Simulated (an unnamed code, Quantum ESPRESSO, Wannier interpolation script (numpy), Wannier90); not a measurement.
# SnS: intrinsic spin Hall effect, part 2 of 2

Wanted: a Wannier model of SnS with spin–orbit coupling and its spin Hall conductivity.

unnamed code; PBEsol, plane waves, spinors with spin–orbit coupling; Wannier interpolation.

So far. Step 3 (Topological invariants): These indices vanish; phases protected by mirrors or rotations are not tested by them. Step 4 (The Wannier set): The run wrote the overlaps, projections and energies for the next step.

**6. A variant**

Level of this step: Wannier interpolation of PBEsol plane-wave DFT on spinors with spin-orbit coupling, PAW potentials; rigid bands, intrinsic parts (Wannier interpolation script (numpy)).

One choice of the model is changed to see whether the results hang on it: a higher frozen window.

berry.in

```
seed = w
model = projections
fermi_energy = 2.75614
temperature = 300
threads = 4
meshes = 15 15 15  30 30 30
reduce_mesh = true
outer_window = -11.5 12.41
subspace_iterations = 15
spread_steps = 150
start = atomic
broadening = 0.1
frozen_window = -11.5 6.38
bands_file = bands.tsv
path = 0 0 0  -0.5 0 -0  0 -0.5 -0  0 0 0  0 0 0.5  0.5 0.5 0.5
check_window = 2.19
```

The run is started by

```sh
> python berry.py berry.in
```

Log:

```text
Wannier interpolation of Berry-phase quantities

 bands 72, functions 32, k-points 27 (3 3 3), neighbours 12
 states in the outer window: 48 to 50; frozen: 26 to 30
 subspace: Omega_I = 49.9937 A^2 after 15 iterations; least singular value of the projections 7.55e-02; spread descent 140 steps; share on the trial orbitals 0.9806
 total spread 63.0619 A^2
   n      centre (A)                     spread (A^2)
   1    0.6477    1.3372    4.1118     2.1801
   2    0.6477    1.3372    4.1118     2.1801
   3    3.5651    4.2893    6.7353     2.1801
   4    3.5651    4.2893    6.7353     2.1801
   5    1.1026    1.8063    3.0056     3.0953
   6    1.1026    1.8063    3.0056     3.0953
[...]
sums are averaged over 4 operations of the point group (2 with time reversal)

 bands on the path within 2.19 eV of the Fermi level: miss against the run's own, r.m.s. 77.7 meV, largest 502 meV (1082 levels)
 model ready after 7 s

 anomalous Hall conductivity at the Fermi level (S/cm)
   mesh            T = 0: yz          zx          xy    |  T: yz          zx          xy       seconds   points summed
   15   15   15          0.0         0.0         0.0  |         0.0         0.0         0.0       2.2      3375
   30   30   30          0.0         0.0         0.0  |         0.0         0.0         0.0       8.2     13608
 mesh 15 15 15: spin Hall z:xy x:yz y:zx      -4.3      -1.9      -1.8; orbital     263.1     148.4     106.9; Nernst   0.000   0.000   0.000
 mesh 30 30 30: spin Hall z:xy x:yz y:zx      -4.4      -1.9      -1.8; orbital     263.3     148.4     107.0; Nernst   0.000   0.000   0.000
 largest part removed by the averaging on the shifted mesh 15 15 15 (noise of model and mesh): ahc 0, shc 0, ohc 0

 at the Fermi level, T = 300 K: states below 20.000, density of states 0.000 /eV a cell
[...]
plasma energies xx yy zz (eV):    0.000    0.000    0.000
[...]
spin Hall conductivity ((hbar/e) S/cm); rows current, columns field
   x         0.0        0.1       -0.3
            -0.9        0.0       -1.9
             0.2        1.6        0.0
   y         0.0        0.8        2.0
            -0.1        0.0        0.3
            -1.8       -0.2        0.0
   z        -0.5       -4.4        0.3
             4.3        0.5       -0.2
            -0.4        0.4        0.0
 orbital (atom-centred) Hall conductivity ((hbar/e) S/cm); rows current, columns field
   x        -2.2        3.0        3.8
           -12.4      -14.8      148.4
             1.3     -107.5        3.8
   y        15.4       11.0     -145.6
            -2.5        3.0       -4.1
           107.0       -1.1       -4.1
   z         2.4      263.3       -2.6
          -262.3       -2.4        3.2
             9.5      -10.2        0.2
[...]
done after 17 s
```

The job ended after 18 s (4 threads of Arm Neoverse V1, shared host; peak memory 0.18 GiB; 48 s of CPU time).

Numbers from this step:

| Property | Result |
| --- | --- |
| gauge-invariant spread | 49.99 Å² |
| miss along the path near the Fermi energy, r.m.s. | 0.07771 eV |
| miss along the path near the Fermi energy, largest | 0.5023 eV |
| total spread | 63.06 Å² |

The miss along the path goes from 79 to 78 meV r.m.s. That is beyond the limits, so its sums don't count.

**7. Another try**

One choice of the model is changed to see whether the results hang on it: a long subspace iteration.

Edit berry.in of step 6 so:

```diff
@@ -8,3 +8,3 @@
 outer_window = -11.5 12.41
-subspace_iterations = 15
+frozen_window = -11.5 5.44
 spread_steps = 150
@@ -12,3 +12,3 @@
 broadening = 0.1
-frozen_window = -11.5 6.38
+subspace_iterations = 120
 bands_file = bands.tsv
```

The run is started by

```sh
> python berry.py berry.in
```

Log:

```text
Wannier interpolation of Berry-phase quantities

 bands 72, functions 32, k-points 27 (3 3 3), neighbours 12
 states in the outer window: 48 to 50; frozen: 22 to 28
 subspace: Omega_I = 44.5351 A^2 after 43 iterations; least singular value of the projections 5.56e-01; spread descent 150 steps; share on the trial orbitals 0.9932
 total spread 54.2155 A^2
   n      centre (A)                     spread (A^2)
   1    1.5906    1.4321    4.1469     2.1220
   2    1.5906    1.4321    4.1469     2.1220
   3    2.6221    4.1944    6.7002     2.1220
   4    2.6221    4.1944    6.7002     2.1220
   5    1.1129    1.7895    3.0888     2.3956
   6    1.1129    1.7895    3.0888     2.3956
[...]
sums are averaged over 4 operations of the point group (2 with time reversal)

 bands on the path within 2.19 eV of the Fermi level: miss against the run's own, r.m.s. 78.7 meV, largest 376 meV (1062 levels)
 model ready after 9 s

 anomalous Hall conductivity at the Fermi level (S/cm)
   mesh            T = 0: yz          zx          xy    |  T: yz          zx          xy       seconds   points summed
   15   15   15          0.0         0.0         0.0  |         0.0         0.0         0.0       2.2      3375
   30   30   30          0.0         0.0         0.0  |         0.0         0.0         0.0       8.4     13608
 mesh 15 15 15: spin Hall z:xy x:yz y:zx       2.5      -0.8      -0.7; orbital     227.1     148.7     115.7; Nernst   0.000   0.000   0.000
 mesh 30 30 30: spin Hall z:xy x:yz y:zx       2.4      -0.8      -0.7; orbital     227.3     148.7     115.8; Nernst   0.000   0.000   0.000
 largest part removed by the averaging on the shifted mesh 15 15 15 (noise of model and mesh): ahc 0, shc 0, ohc 0

 at the Fermi level, T = 300 K: states below 20.000, density of states 0.000 /eV a cell
[...]
plasma energies xx yy zz (eV):    0.000    0.000    0.000
[...]
spin Hall conductivity ((hbar/e) S/cm); rows current, columns field
   x        -0.1       -0.1        0.0
             0.2        0.1       -0.8
             0.0        0.6        0.0
   y         0.1        0.0        0.9
             0.2        0.0        0.0
            -0.7        0.0        0.0
   z         0.0        2.4       -0.1
            -2.4        0.0        0.2
             0.0       -0.1        0.0
 orbital (atom-centred) Hall conductivity ((hbar/e) S/cm); rows current, columns field
   x       -11.9        1.0       -2.0
             9.6       -4.0      148.7
            -1.4     -116.2        2.1
   y        -0.6       -0.3     -147.1
             2.3       -0.3        1.4
           115.8        0.9       -2.5
   z         0.6      227.3        3.9
          -204.1       -1.4        1.7
             1.9        5.1        0.7
[...]
done after 19 s
```

Elapsed: 20 s, on 4 threads; peak memory 0.18 GiB; 51 s of CPU time.

This step gave:

```yaml
gauge_invariant_spread: 44.54 Å²
miss_along_the_path_near_the_fermi_energy_r_m_s: 0.07873 eV
miss_along_the_path_near_the_fermi_energy_largest: 0.3759 eV
total_spread: 54.22 Å²
```

The miss along the path goes from 79 to 79 meV r.m.s. That is beyond the limits, so its sums don't count.

**8. What came out**

| Property | Result |
| --- | --- |
| Hall conductivities | none obtained |

In words: No Hall value is taken from this chain: the model missed its limits, as told above.

[Logs and program files are shortened in this print: banners, set-up blocks, solver, clock and traceback lines can be left out without a mark of their own.]

[Logs are printed without paths, hosts, clocks, repeated set-up lines and the standing remarks that a program may print on its own settings, such as how far it seeks lower states.]

[Hosts, paths, dates, database ids (printed as entryN), source tags and the programs' standing remarks are cut or masked in the printed files.]

[Where a cell is said to come from a database of computed structures, the database is the Materials Project.]

[Lattice constants of own cells that a recipe calls measured were typed without a cited source.]

[This study's Quantum ESPRESSO runs used version 7.5.]
